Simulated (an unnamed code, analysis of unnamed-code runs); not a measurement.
# MgO (Fm-3m):V_O, energy along the line between two charge states (+1/0), part 2 of 3

Aim: the energy curves of two charge states of V_O in MgO (Fm-3m) along the line between their structures, and what follows for transitions and capture. Model: a cell of 54 host atoms with 1 O taken out, both states relaxed beforehand.

unnamed code; plane-wave PAW DFT, PBEsol; two charge states of a defect supercell on the line between their minima, with what follows for optical transitions and capture.

So far. Step 3 (Single points along the line): On a common scale the upper curve is charge +1 with an electron at the conduction bottom, so its minimum is set 2.04 eV (gap less level) over that of charge 0. Step 4 (Configuration-coordinate diagram): ΔQ = 1.072 amu½ Å, ΔR = 0.227 Å, so the mode's mass is 22.4 amu.

### 5. Vertical changes of charge, corrected

Level of this step: place-levels on PBEsol runs: charge-transition levels and formation energies with image-charge correction and potential alignment at the atomic sites; PAW set soft_1 (unnamed code).

In an optical transition the ions can't follow, so only the electrons screen the change of charge; place-levels corrects the end points with that in mind.

cc1.vertical.yaml reads:

```yaml
host:
  run: host.relax.run
states: [q0.relax_smeared.run, qp1_M1.relax_smeared.run, qp2.relax_smeared.run]
chemical_potentials:
  O:
    energy: -558.291301
    dataset: <sha256 of the dataset>
vertical:
  - { from: cc1.qp1_M1.l1.run, to: cc1.q0.l1.run, alignment: { sites: { defect_position: [0.5, 0.5, 0.5] } } }
  - { from: cc1.q0.l0.run, to: cc1.qp1_M1.l0.run, alignment: { sites: { defect_position: [0.5, 0.5, 0.5] } } }
epsilon: 3.24
static_epsilon: 10.37
geometry_from:
  cc1.qp1_M1.l1.run: qp1_M1.relax_smeared.run
  cc1.q0.l0.run: q0.relax_smeared.run
```

On the command line:

```bash
$ dft place-levels cc1.vertical.yaml -- --threads 4 --pin off --max-ram 11304MiB
```

Numbers of over 12 decimals in the logs are rounded to 6 here.

What it wrote:

```text
[...]
(+2/+1) 0.956 eV above the valence edge, 3.617 eV under the conduction edge
(+1/0) 2.057 eV above the valence edge, 2.516 eV under the conduction edge
formation energy of charge +2: +2.799 eV with the Fermi level at the valence edge
formation energy of charge +1: +3.754 eV with the Fermi level at the valence edge
formation energy of charge 0: +5.811 eV with the Fermi level at the valence edge
vertical +1 to 0: -1.613 eV against the conduction edge, +2.960 eV against the valence edge
  from vertical[0].from (cc1.qp1_M1.l1.run) to vertical[0].to (cc1.q0.l1.run): correction +0.391 eV (with +0.000 eV of the moments' energy among images, +0.000 omitted), at epsilon 3.24, the first's at 10.37; [...]
  one-particle level at charge +1: +2.333 eV over the valence edge, correction -0.326 eV
  of that level: its mesh has one k-point along a cell vector, or a list of points, so that it can be tenths of an eV off: output.eigenstates.nscf_kmesh removes part of the error, and two divisions an axis in kpoints.mp_grid remove most of it
[...]
of states[2] (qp2.relax_smeared.run): how wide its charge is, is not read beside other atoms or cores, and a band state would take no correction. [...]
  of states[1] (qp1_M1.relax_smeared.run): how wide its charge is, is not read beside other atoms or cores, and a band state would take no correction. [...]
  of states[0] (q0.relax_smeared.run): its only k-point is the zone centre, where a defect's energies can be off by tenths of an eV or more: see "From the zone centre to a mesh" in the quickstart; [...]
  of vertical[0].from (cc1.qp1_M1.l1.run): its only k-point is the zone centre, where a defect's energies can be off by tenths of an eV or more: see "From the zone centre to a mesh" in the quickstart; [...]
  of vertical[0].to (cc1.q0.l1.run): its only k-point is the zone centre, where a defect's energies can be off by tenths of an eV or more: see "From the zone centre to a mesh" in the quickstart; [...]
  of vertical[1].from (cc1.q0.l0.run): its only k-point is the zone centre, where a defect's energies can be off by tenths of an eV or more: see "From the zone centre to a mesh" in the quickstart; [...]
  of vertical[1].to (cc1.qp1_M1.l0.run): its only k-point is the zone centre, where a defect's energies can be off by tenths of an eV or more: see "From the zone centre to a mesh" in the quickstart; [...]
```

It took 0.25 s on 4 threads of Arm Neoverse V1, shared host.

These are zone-centre runs, so they carry the sampling error that the finer mesh removed from the level.

Vertical changes of charge, corrected (eV). The first two columns give the cost with the electron taken from or given to that edge; the vertical level is the first column, with its sign turned where an electron leaves. One-particle levels count from the valence top, with their correction in brackets; a star marks one that the program finds not clear of the host's bands.

```
charges  cost, electron at the valence top  cost, electron at the conduction bottom  correction  one-particle level, first charge  second charge
+1 to 0                               2.96                                    -1.61        0.39                      2.33 (-0.33)   3.76 (+1.11)
0 to +1                              -1.07                                     3.51        0.61                      2.02 (+0.13)   0.32 (-1.36)
```

### 6. Orbitals for the electron–phonon coupling

The coupling needs overlaps of orbitals at neighbouring structures, which the program takes from norm-conserving runs with a tight threshold. They are made at the minimum of charge 0, the less charged state, and at four steps along the line, two short and two twice as long. The cutoff is set under the files' recommended 1143 eV to save time; its effect on the coupling is not tested here.

The input cc1.nc0/input.yaml has the atoms of cc1.q0.l0/input.yaml; these sections differ:

```yaml
crystal:
  symmetry: { detect: false }
basis:
  xc_grid: 2
  ecutwfc: 820
hamiltonian:
  xc: pbesol
  pseudopotentials: { kind: nc }
scf:
  occupations: { method: fermi_dirac, width: 0.01 }
  max_iter: 120
  lower_state_search: "off"
  n_extra_bands: 74
  convergence: { dr2_threshold: "1.0e-12 eV" }
output:
  orbitals: { bands: [v30, c30], seedname: "../cc1.nc0" }
  eigenstates: { localisation: true }
checkpoint:
  write: "../cc1.nc0.run"
  compress: false
  write_wavefunctions: true
  write_every: 100000
```

Left out against it: crystal.host.

On the command line:

```bash
$ dft run input.yaml --threads 4 --pin off --max-ram 11304MiB --backend cpu --events-out ev --progress --plain --runs-dir out
```

What it wrote:

```text
[...]
Warning: basis.ecutwfc = 820 eV is below the records' recommended 1142.878222 eV, and the density's cutoff is lower with it unless basis.ecutrho_ratio is high enough to keep the records' density cutoff: compare with a run at a higher cutoff
[...]
Crystal: 53 atoms, lattice volume = 505.423 Å³
Basis set: ecut = 820 eV, 26813 PW (Γ), exchange–correlation on 180×180×180 points (8 copies of the dense FFT grid, shifted against one another)
Bands: 287, of which v1, the nominal top of the filled ones, is band 213 counted from 1 (212 counted from 0)
Symmetry: 1 space group operations
k-points: 1
[...]
SCF iter   1: F=—  HF=-55308.311463 eV  |F-HF|=—  |Δ(HF+E_count)|=         —  Δρ=8.86e-2  dr2=1.80e1  ethr=3.10e-3  ⟨swp⟩=6.0  Hψ=1130  notcnv=0  defer=17
[...]
SCF iter  14: F=-55301.032089 eV  HF=-55301.032089 eV  |F-HF|=7.28e-12  |Δ(HF+E_count)|=  7.28e-12  Δρ=8.57e-9  dr2=2.71e-13  ethr=1.00e-12  ⟨swp⟩=2.0  Hψ=609  notcnv=0
Converged-ψ floor refinement (derivative, response, wavefunction or occupation consumer): ⟨swp⟩=8.0  Hψ=930  notcnv=0
SCF 1 converged in 14 iterations: F = -55301.032089 eV  dr2 = 2.71e-13
SCF converged after 14 iterations
Free energy (F): -55301.032089 eV
[...]
Internal energy: -55301.032089 eV  (E = F + TS)
E sigma→0 (E₀):  -55301.032089 eV
Fermi energy:    11.423008 eV
[...]
--- Band table (eV) ---
[...]
```

Elapsed: 15 s, on 4 threads; peak memory 1.4 GiB.

Levels next to the filling edge (bands from 0):

```
spin  band  energy (eV)  occupation  spread over (atoms)
both   207        7.355        2.00                 15.3
both   208        7.355        2.00                 15.3
both   209        7.781        2.00                 27.5
both   210        7.781        2.00                 27.7
both   211        7.781        2.00                 27.6
both   212        9.895        2.00                 13.0
both   213       12.951        0.00                 51.6
both   214       14.644        0.00                 19.1
both   215       14.644        0.00                 19.5
both   216       14.644        0.00                 16.8
both   217       15.369        0.00                 36.2
```

The displaced runs:

```
Q (amu½ Å)    outcome  energy less the first (meV)  time
   -0.3179  converged                        40.24  13 s
   -0.1590  converged                        10.33  13 s
    0.1590  converged                         8.86  15 s
    0.3179  converged                        36.47  15 s
```

### 7. The coupling

The slope of the matrix element between the defect level and the band-edge states, along the line, is the coupling that drives capture.

cc1.yaml reads:

```yaml
reference: cc1.nc0.orbitals
displaced: [cc1.nc1.orbitals, cc1.nc2.orbitals, cc1.nc3.orbitals, cc1.nc4.orbitals]
states: [v8, c8]
```

On the command line:

```bash
$ dft overlap-orbitals cc1.yaml
```

What it wrote:

```text
5 exports of 60 bands, 1 k-points, 1 spin channels
  cc1.nc1.orbitals: displacement 0.0672 Å, of one atom 0.0240 Å at most, of the centre of mass 0.0000 Å (removed); Q -0.31793 amu^1/2 Å
[...]
electron–phonon couplings W at the reference, in eV/(amu^1/2 Å), by a polynomial of degree 3 in Q (geometries fitted: 4); the fit error is an estimate, the difference from a quadratic fit; collinearity error 2.0e-8
k-point 0 (0.0000, 0.0000, 0.0000)
  state  energy (eV)  occupation  completeness       dE/dQ
  v9          7.3409      2.0000      0.999686     0.02021
  v8          7.3410      2.0000      0.999686     0.02023
  v7          7.3551      2.0000      0.997986    -0.09749
  v6          7.3551      2.0000      0.997986    -0.09682
  v5          7.3551      2.0000      0.997986    -0.09668
  v4          7.7808      2.0000      0.999792    -0.07759
  v3          7.7808      2.0000      0.999792    -0.07759
  v2          7.7808      2.0000      0.999792    -0.07758
  v1          9.8950      2.0000      0.999223     0.80704
  c1         12.9510      0.0000      0.999765     0.00255
  c2         14.6438      0.0000      0.999375     0.50318
  c3         14.6439      0.0000      0.999375     0.50328
  c4         14.6439      0.0000      0.999375     0.50333
  c5         15.3692      0.0000      0.999949    -0.14212
  c6         15.3761      0.0000      0.999261    -0.03314
  c7         15.3761      0.0000      0.999261    -0.03311
  c8         15.3761      0.0000      0.999261    -0.03251
  pair         difference (eV)         |W| |W corrected|   fit error   |W| (eV per Å of the norm)  derivative coupling of corrected W (1/(amu^1/2 Å))
  v1 c1                 3.0560    0.283003      0.285216    0.000530                     1.338852             0.093330
[...]
c5 c8                 0.0069    0.000100      0.000100    0.000000                     0.000474             0.014488
[...]
largest fit error between levels: 0.000530 eV/(amu^1/2 Å)
written to cc1.orbital_overlaps
```

Wall time 0.12 s (4 threads).

W = d⟨defect|H|band⟩/dQ in eV amu⁻½ Å⁻¹, root mean square over the states named: the first spread-out states under and over the defect level, with partners within 0.06 eV, five at most; they need not be the host's band edges:

```
 carrier  spin  defect level  edge states     |W|  |W| with the projectors' correction  fit error  slope of the defect level (same unit)
    hole  both            v1     v2 v3 v4  1.1e-5                               1.2e-5     1.4e-8                                  0.807
electron  both            v1           c1   0.283                                0.285     5.3e-4                                  0.807
```

The largest couplings of the defect level to single states of the window: c1 (+3.06 eV) 0.29, c2 (+4.75 eV) 7.5e-5, c4 (+4.75 eV) 4.6e-5, c3 (+4.75 eV) 2.6e-5, v2 (-2.11 eV) 1.8e-5.

### 8. Masses of the carriers

A charged centre draws or repels the carrier, by a factor that depends on its mass.

masses/input.yaml reads:

```yaml
crystal:
  lattice:
    - [0.0, 2.1074328457, 2.1074328457]
    - [2.1074328457, 0.0, 2.1074328457]
    - [2.1074328457, 2.1074328457, 0.0]
  atoms:
    - { symbol: Mg, position: [0.0, 0.0, 0.0] }
    - { symbol: O, position: [0.5, 0.5, 0.5] }
basis:
  ecutwfc: 420
  xc_grid: 2
hamiltonian:
  xc: pbesol
  pseudopotentials: { kind: paw, paw: { folder: soft_1 }, xc_functional: pbe }
kpoints:
  mp_grid: { grid: [11, 11, 11] }
scf:
  occupations: { method: fixed }
  n_extra_bands: 6
  self_checks: high
output:
  eigenstates:
    kpoints:
      - [0.0, 0.0, 0.0]
      - [0.0, 0.01006225, 0.01006225]
      - [0.0, -0.01006225, -0.01006225]
      - [0.01006225, 0.0, 0.01006225]
      - [-0.01006225, 0.0, -0.01006225]
      - [0.01006225, 0.01006225, 0.0]
      - [-0.01006225, -0.01006225, 0.0]
      - [0.0, 0.0, 0.0]
      - [0.0, 0.01006225, 0.01006225]
      - [0.0, -0.01006225, -0.01006225]
      - [0.01006225, 0.0, 0.01006225]
      - [-0.01006225, 0.0, -0.01006225]
      - [0.01006225, 0.01006225, 0.0]
      - [-0.01006225, -0.01006225, 0.0]
checkpoint:
  read: "../edges.run"
```

On the command line:

```bash
$ dft run input.yaml --threads 4 --pin off --max-ram 11304MiB --backend cpu --events-out ev --progress --plain --runs-dir out
```

What it wrote:

```text
[...]
Crystal: 2 atoms, lattice volume = 18.719 Å³
Basis set: ecut = 420 eV, 339 PW (Γ), exchange–correlation on 40×40×40 points (8 copies of the dense FFT grid, shifted against one another)
Bands: 14, of which v1, the nominal top of the filled ones, is band 8 counted from 1 (7 counted from 0)
Symmetry: 48 space group operations
[...]
k-points: 56 of 1331
[...]
SCF 1 converged in 2 iterations: F = -2475.874168 eV  dr2 = 1.54e-10
[...]
NSCF: frozen V_eff on 14 k-points
SCF converged after 2 iterations
Free energy (F): -2475.874168 eV
[...]
Internal energy: -2475.874168 eV  (E = F + TS)
E sigma→0 (E₀):  -2475.874168 eV
Fermi energy:    7.909632 eV
[...]
--- Band table (eV; the first three rows and the last of 56) ---
[...]
[... further k-points left out ...]
```

The job ended after 0.41 s (4 threads; peak memory 0.24 GiB; 1 s of CPU time).

Second differences of the edge levels at 0.03 Å⁻¹, averaged as inverse masses over directions and degenerate bands, give 0.34 mₑ for electrons and 0.84 mₑ for holes (no spin–orbit coupling). They enter the Sommerfeld factor and the thermal velocity alone.

[end of part 2 of 3]

[Logs are printed without paths, hosts, clocks, repeated set-up lines and the standing remarks that a program may print on its own settings, such as how far it seeks lower states.]

[Hosts, paths, dates, database ids (printed as entryN), source tags and the programs' standing remarks are cut or masked in the printed files.]

[For some hosts the program warned that the k-mesh of the response run may be too coarse for force constants and the static dielectric constant; such warnings are not shown here.]
